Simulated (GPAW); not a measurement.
# Core-hole calculation of the K K edge in K (P-1)

What does one-electron theory with a core hole give for the K K edge of K (P-1)?

Method: X-ray absorption from dipole matrix elements to empty bands, plane-wave PAW LDA, in GPAW 26.7.0.

Most raw output is cut from this account.

This is not the structure that K takes at ambient pressure and room temperature (bcc); it is a model or a phase of other conditions.

## Step 1: Set-up

Symmetry: P-1, No. 2, triclinic system. The conventional cell has a = 4.414 Å, b = 4.419 Å, c = 8.576 Å, α = 104.77°, β = 104.49°, γ = 90.02°. Nearest to K lie 8 K at 4.41 to 4.60 Å.

Structure file:

```cif
data_structure
_symmetry_space_group_name_H-M 'P-1'
_symmetry_Int_Tables_number 2
_cell_length_a 4.4144
_cell_length_b 4.4191
_cell_length_c 8.5762
_cell_angle_alpha 104.771
_cell_angle_beta 104.489
_cell_angle_gamma 90.020
_cell_volume 156.26
loop_
_atom_site_label
_atom_site_type_symbol
_atom_site_symmetry_multiplicity
_atom_site_Wyckoff_symbol
_atom_site_fract_x
_atom_site_fract_y
_atom_site_fract_z
_atom_site_occupancy
K1 K 2 i 0.63119 0.37904 0.24936 1
```

## Step 2: Ground state of the crystal

A plain self-consistent run shows whether there is a gap, which decides the set-up of the core-hole run.

scf.py reads:

```python
import numpy as np
from ase import Atoms
from ase.parallel import parprint, paropen
from gpaw import GPAW, PW, FermiDirac, Mixer, MixerDif, setup_paths
from gpaw.test import gen
setup_paths.insert(0, '.')
gen('K', name='nch1s', xcname='LDA', corehole=(1, 0, 0), write_xml=True)
from gpaw.mpi import world
world.barrier()

atoms = Atoms('K2',
    cell=[[4.41442475, 0, 0],
     [-0.00150653, 4.41905266, 0],
     [-2.14572942, -2.18730417, 8.01012314]],
    scaled_positions=[[0.6311895, 0.3790404, 0.24935986],
     [0.3688105, 0.6209596, 0.75064014]],
    pbc=True)
atoms.calc = calc = GPAW(legacy_gpaw=True, mode=PW(430, force_complex_dtype=True), xc='LDA', setups={0: 'nch1s'},
    kpts={'size': (5, 5, 3), 'gamma': True}, occupations=FermiDirac(0.05),
    charge=0, mixer=Mixer(0.1, 5, 50), maxiter=150,
    convergence={'density': 0.0001, 'eigenstates': 1e-6}, txt='scf.txt')
energy = atoms.get_potential_energy() + calc.get_reference_energy()
ef = calc.get_fermi_level()
out = dict(energy=energy, fermi=ef, forces=atoms.get_forces().tolist())
parprint(f'all-electron energy {energy:.4f} eV, Fermi level {ef:.4f} eV')
ev = np.array([[calc.get_eigenvalues(k, s) for k in range(len(calc.get_ibz_k_points()))] for s in range(calc.get_number_of_spins())])
out['homo'], out['lumo'], out['counts'] = ev[ev < ef].max(), ev[ev > ef].min(), sorted(set((ev < ef).sum((0, 2)).tolist()))
out['filled'] = (ev[:, 0] < ef).sum(1).tolist()
import json
with paropen('out.json', 'w') as f:
    json.dump(out, f)
```

On the command line:

```sh
> OMP_NUM_THREADS=1 mpirun -n 4 gpaw python scf.py
```

The job ended after 4.5 s (4 MPI ranks of AMD EPYC 9R45 (Zen 5), shared host; peak memory 0.19 GiB; 17 s of CPU time).

The mesh shows no gap, so the system is treated as a metal and the core electron is put at the Fermi level (neutral cell).

## Step 3: Reference energy of the supercell

The photon energy needs a difference of total energies, so the cell and mesh of the coming hole run are first run without a hole.

scf.py: that of step 2 with these lines changed.

```diff
@@ -10,11 +10,13 @@
 
-atoms = Atoms('K2',
-    cell=[[4.41442475, 0, 0],
-     [-0.00150653, 4.41905266, 0],
-     [-2.14572942, -2.18730417, 8.01012314]],
-    scaled_positions=[[0.6311895, 0.3790404, 0.24935986],
-     [0.3688105, 0.6209596, 0.75064014]],
+atoms = Atoms('K4',
+    cell=[[-4.41291822, -4.41905266, 0],
+     [4.41593128, -4.41905266, 0],
+     [-2.14723594, 2.23174849, 8.01012314]],
+    scaled_positions=[[0.61956498, 0.25075448, 0.24935986],
+     [0.11956498, 0.75075448, 0.24935986],
+     [0.88043502, 0.24924552, 0.75064014],
+     [0.38043502, 0.74924552, 0.75064014]],
     pbc=True)
 atoms.calc = calc = GPAW(legacy_gpaw=True, mode=PW(430, force_complex_dtype=True), xc='LDA', setups={0: 'nch1s'},
-    kpts={'size': (5, 5, 3), 'gamma': True}, occupations=FermiDirac(0.05),
+    kpts={'size': (3, 3, 2), 'gamma': True}, occupations=FermiDirac(0.1),
     charge=0, mixer=Mixer(0.1, 5, 50), maxiter=150,
```

Elapsed: 5.4 s, on 4 MPI ranks; peak memory 0.19 GiB; 20 s of CPU time.

Reference energy: -65367.590 eV with the cores included.

## Step 4: Spectrum with XCH, K atom 1

The holes are 6.2 Å apart. In GPAW the data set carries the hole's charge, so charge=0 means a charged cell and charge=-1 a neutral one. The excited electron is kept in the cell, where it fills the lowest empty states and screens the hole. After the field has converged, empty bands are computed with the density fixed and the dipole matrix elements are summed.

The absorber has 4 K at 4.41 Å, 1 K at 4.54 Å, 1 K at 4.57 Å and 2 K at 4.59 Å (8-fold, site symmetry 1).

xas.py reads:

```python
import numpy as np
from ase import Atoms
from ase.parallel import parprint, paropen
from gpaw import GPAW, PW, FermiDirac, Mixer, MixerDif, setup_paths
from gpaw.test import gen
setup_paths.insert(0, '.')
gen('K', name='fch1s', xcname='LDA', corehole=(1, 0, 1), write_xml=True)
from gpaw.mpi import world
world.barrier()

atoms = Atoms('K4',
    cell=[[-4.41291822, -4.41905266, 0],
     [4.41593128, -4.41905266, 0],
     [-2.14723594, 2.23174849, 8.01012314]],
    scaled_positions=[[0.61956498, 0.25075448, 0.24935986],
     [0.11956498, 0.75075448, 0.24935986],
     [0.88043502, 0.24924552, 0.75064014],
     [0.38043502, 0.74924552, 0.75064014]],
    pbc=True)
atoms.calc = calc = GPAW(legacy_gpaw=True, mode=PW(430, force_complex_dtype=True), xc='LDA', setups={0: 'fch1s'},
    kpts={'size': (3, 3, 2), 'gamma': True}, occupations=FermiDirac(0.1),
    charge=-1, mixer=Mixer(0.1, 5, 50), maxiter=150,
    convergence={'density': 0.0001, 'eigenstates': 1e-6}, txt='scf.txt')
energy = atoms.get_potential_energy() + calc.get_reference_energy()
ef = calc.get_fermi_level()
out = dict(energy=energy, fermi=ef, forces=atoms.get_forces().tolist())
parprint(f'all-electron energy {energy:.4f} eV, Fermi level {ef:.4f} eV')
ev = np.array([[calc.get_eigenvalues(k, s) for k in range(len(calc.get_ibz_k_points()))] for s in range(calc.get_number_of_spins())])
out['homo'], out['lumo'], out['counts'] = ev[ev < ef].max(), ev[ev > ef].min(), sorted(set((ev < ef).sum((0, 2)).tolist()))
out['filled'] = (ev[:, 0] < ef).sum(1).tolist()

from ase.units import Ha
from gpaw.xas import dipole_matrix_elements
nb = int(calc.get_number_of_electrons() / 2) + 188
top, nb = nb, nb + 8 + nb // 12
nscf = calc.fixed_density(kpts={'size': (4, 4, 3), 'gamma': True}, nbands=nb,
    convergence={'bands': top, 'eigenstates': 5e-3}, maxiter=60, txt='nscf.txt')
cell = atoms.cell.array
ops = [cell.T @ U.T @ np.linalg.inv(cell.T) for U in nscf.wfs.kd.symmetry.op_scc]
E = np.arange(-6, 34, 0.1)
fwhm = np.interp(E, [4, 25], [0.9, 3.5])
Y, X, zero, highest = 0, 0, 1e9, 1e9
for spin in range(nscf.get_number_of_spins()):
    wfs = nscf.wfs
    mine = wfs.bd.get_slice()  # this rank's bands
    A = dipole_matrix_elements(wfs.setups[0])
    eps = np.zeros((wfs.kd.nibzkpts, nb))
    d = np.zeros((3, A.shape[1], wfs.kd.nibzkpts, nb), complex)
    for kpt in wfs.kpt_u:
        if kpt.s == spin and 0 in kpt.P_ani:
            eps[kpt.k, mine] = kpt.eps_n * Ha
            d[:, :, kpt.k, mine] = (kpt.weight * wfs.nspins / 2) ** 0.5 * np.inner(A, kpt.P_ani[0])
    world.sum(eps)
    world.sum(d)
    T = np.einsum('amkn,bmkn->abkn', d, d.conj()).real
    T = sum(np.einsum('ai,ijkn,bj->abkn', R, T, R) for R in ops) / len(ops)
    empty = eps > ef
    zero, highest = min(zero, eps[empty].min()), min(highest, eps[:, top - 1].min())
    lines = [(eps, T, empty)] if spin == 0 else lines + [(eps, T, empty)]
for eps, T, empty in lines:
    f = np.einsum('aakn->akn', T).reshape(3, -1)
    x = eps.ravel() - zero
    w = np.interp(x, E, fwhm) / 2.35482
    g = np.exp(-0.5 * ((E[:, None] - x) / w) ** 2) / (w * (2 * np.pi) ** 0.5)
    Y = Y + (f * empty.ravel()) @ g.T
    X = X + (f * ~empty.ravel()) @ g.T
out.update(E=E.round(2).tolist(), xas=Y.tolist(), xes=X.tolist(), zero=zero, valid=highest - zero, nk=len(eps), nb=nb)
for i in range(0, len(E), 10):
    parprint(f'{E[i]:7.2f}', *(f'{v:10.3e}' for v in Y[:, i]))
import json
with paropen('out.json', 'w') as f:
    json.dump(out, f)
```

On the command line:

```sh
> OMP_NUM_THREADS=1 mpirun -n 4 gpaw python xas.py
```

The job ended after 67 s (4 MPI ranks; peak memory 0.46 GiB).

The K K spectrum, K atom 1, excited-electron core hole (neutral cell) (energy from the lowest empty level; intensity scaled to a mean of 1 over the first 20 eV; polarised curves are means over the symmetry-equivalent atoms):

```csv
E (eV),isotropic,ε ∥ x,ε ∥ z
-2.0,0.00,0.00,0.00
-1.4,0.00,0.00,0.00
-0.8,0.03,0.03,0.02
-0.2,0.38,0.43,0.29
0.4,0.91,0.86,1.00
1.0,1.01,0.92,1.18
1.6,1.43,1.72,0.84
2.2,1.14,1.25,0.94
2.8,0.82,0.72,1.03
3.4,0.59,0.61,0.57
4.0,0.47,0.49,0.44
4.6,0.42,0.40,0.46
5.2,0.62,0.52,0.83
5.8,1.21,0.98,1.65
6.4,1.79,1.72,1.92
7.0,2.02,2.09,1.88
7.6,1.86,1.90,1.77
8.2,1.41,1.44,1.34
8.8,0.97,1.05,0.81
9.4,0.70,0.80,0.50
10.0,0.55,0.62,0.40
10.6,0.53,0.57,0.45
11.2,0.60,0.61,0.57
11.8,0.67,0.66,0.69
12.4,0.74,0.71,0.81
13.0,0.84,0.79,0.96
13.6,0.97,0.92,1.08
14.2,1.09,1.06,1.15
14.8,1.17,1.15,1.19
15.4,1.19,1.18,1.21
16.0,1.18,1.16,1.23
16.6,1.14,1.11,1.21
17.2,1.10,1.07,1.14
17.8,1.05,1.06,1.05
18.4,1.01,1.03,0.97
19.0,0.96,0.99,0.90
19.6,0.91,0.94,0.85
20.2,0.87,0.89,0.83
20.8,0.86,0.88,0.83
21.4,0.87,0.89,0.84
22.0,0.90,0.92,0.85
22.6,0.91,0.94,0.87
23.2,0.92,0.94,0.88
23.8,0.91,0.92,0.90
24.4,0.90,0.89,0.91
25.0,0.89,0.88,0.92
25.6,0.89,0.87,0.93
26.2,0.89,0.87,0.94
26.8,0.90,0.87,0.95
27.4,0.90,0.87,0.95
28.0,0.90,0.88,0.95
28.6,0.91,0.88,0.96
29.2,0.92,0.89,0.97
29.8,0.93,0.91,0.98
30.4,0.94,0.92,0.98
31.0,0.96,0.95,0.97
31.6,0.97,0.97,0.95
```

Main maxima below 30 eV (height): 1.7 eV (1.46), 7.0 eV (2.02) and 15.5 eV (1.19). A K edge sees empty p states on the absorber.

The total-energy difference is 3612.56 eV. One term is added: -19.73 eV, since the hole is spin-paired here and a spin-polarised one costs that much less in the free atom (computed apart). The photon energy is then 3592.83 eV. The tabulated edge of the element is 3608.4 eV. The functional leaves an error in such absolute values: in the free atom LDA prices this hole 11.1 eV below PBE (computed apart), and PBE is itself good to a few eV.

## Step 5: Reference energy of the supercell

The cutoff changes for the next run, so it gets a reference energy of its own.

scf.py: that of step 3 with these lines changed.

```diff
@@ -19,3 +19,3 @@
     pbc=True)
-atoms.calc = calc = GPAW(legacy_gpaw=True, mode=PW(430, force_complex_dtype=True), xc='LDA', setups={0: 'nch1s'},
+atoms.calc = calc = GPAW(legacy_gpaw=True, mode=PW(600, force_complex_dtype=True), xc='LDA', setups={0: 'nch1s'},
     kpts={'size': (3, 3, 2), 'gamma': True}, occupations=FermiDirac(0.1),
```

On the command line:

```sh
> OMP_NUM_THREADS=1 mpirun -n 4 gpaw python scf.py
```

The job ended after 6 s (4 MPI ranks; peak memory 0.22 GiB).

Reference energy: -65367.702 eV with the cores included.

## Step 6: Spectrum with XCH, K atom 1

A test of how far the result depends on this setting.

Changed against the first core-hole run: cutoff (eV) to 600.

xas.py: that of step 4 with these lines changed.

```diff
@@ -19,3 +19,3 @@
     pbc=True)
-atoms.calc = calc = GPAW(legacy_gpaw=True, mode=PW(430, force_complex_dtype=True), xc='LDA', setups={0: 'fch1s'},
+atoms.calc = calc = GPAW(legacy_gpaw=True, mode=PW(600, force_complex_dtype=True), xc='LDA', setups={0: 'fch1s'},
     kpts={'size': (3, 3, 2), 'gamma': True}, occupations=FermiDirac(0.1),
```

On the command line:

```sh
> OMP_NUM_THREADS=1 mpirun -n 4 gpaw python xas.py
```

Run time: 1.9 min. Hardware: 4 MPI ranks; peak memory 0.66 GiB.

```csv
E (eV),first run,this run
-2.0,0.00,0.00
-1.0,0.01,0.01
0.0,0.60,0.60
1.0,1.01,1.01
2.0,1.33,1.33
3.0,0.76,0.76
4.0,0.47,0.47
5.0,0.51,0.51
6.0,1.43,1.43
7.0,2.02,2.02
8.0,1.57,1.57
9.0,0.86,0.86
10.0,0.55,0.54
11.0,0.57,0.57
12.0,0.69,0.69
13.0,0.84,0.84
14.0,1.05,1.05
15.0,1.18,1.18
16.0,1.18,1.18
17.0,1.11,1.11
18.0,1.04,1.04
19.0,0.96,0.96
20.0,0.88,0.88
21.0,0.86,0.86
22.0,0.90,0.90
23.0,0.92,0.92
24.0,0.91,0.91
25.0,0.89,0.89
26.0,0.89,0.89
27.0,0.90,0.90
28.0,0.90,0.90
29.0,0.91,0.91
30.0,0.94,0.93
31.0,0.96,0.95
32.0,0.97,0.97
```

The scaled spectrum changes by 0 % r.m.s. The highest intensity below 24 eV stays at 7.0 eV.

The photon energy of the zero moves by -0.01 eV.

## Step 7: Summary of results

```
absorber and edge                               : K K, atom 1 of the ground-state input (counted from 1)
surroundings                                    : 4 K at 4.41 Å, 1 K at 4.54 Å, 1 K at 4.57 Å and 2 K at 4.59 Å (8-fold, site symmetry 1)
highest intensity below 24 eV                   : 7.0 eV above the zero, height 2.02
photon energy of the zero, with the added terms : 3592.8 eV (raw 3612.6 eV; LDA puts this hole about 11 eV below PBE, itself good to a few eV)
```

What this shows: The K K edge of atom 1, with 4 K at 4.41 Å, 1 K at 4.54 Å, 1 K at 4.57 Å and 2 K at 4.59 Å (8-fold, site symmetry 1), has its highest intensity of the first 24 eV at 7.0 eV above the zero, near 3600 eV in photon energy (LDA puts this hole about 11 eV below PBE, itself good to a few eV), 2.0 times the mean level of the first 20 eV (Gaussian full width 0.9 eV up to 4 eV, rising linearly to 3.5 eV at 25 eV). Changing the cutoff (eV) to 600 alters the shape by 0 % r.m.s., so this setting is converged. At the K K edge of atom 1 polarisation matters most near 1.7 eV, where the curves differ by 1.0 on this scale. The holes are only 6.2 Å apart, so the shape is probably not converged with cell size; no larger cell was run here. The mesh is coarse (0.27 Å⁻¹ between points), so small maxima may be mesh ripples. The structure is a computed Materials Project entry and may be a hypothetical form.

[Logs are printed without paths, hosts, clocks, repeated set-up lines and the standing remarks that a program may print on its own settings, such as how far it seeks lower states.]

[Hosts, paths, dates, database ids (printed as entryN), source tags and the programs' standing remarks are cut or masked in the printed files.]

[Lists of maxima count a maximum above −3 eV only where it reaches 4 % of the highest in the window and stands out from its surroundings by 2 % of it (1.5 % where it reaches 55 %); shoulders and weaker maxima are passed over, and of the rest the first, up to two pre-edge ones and the few strongest are named.]
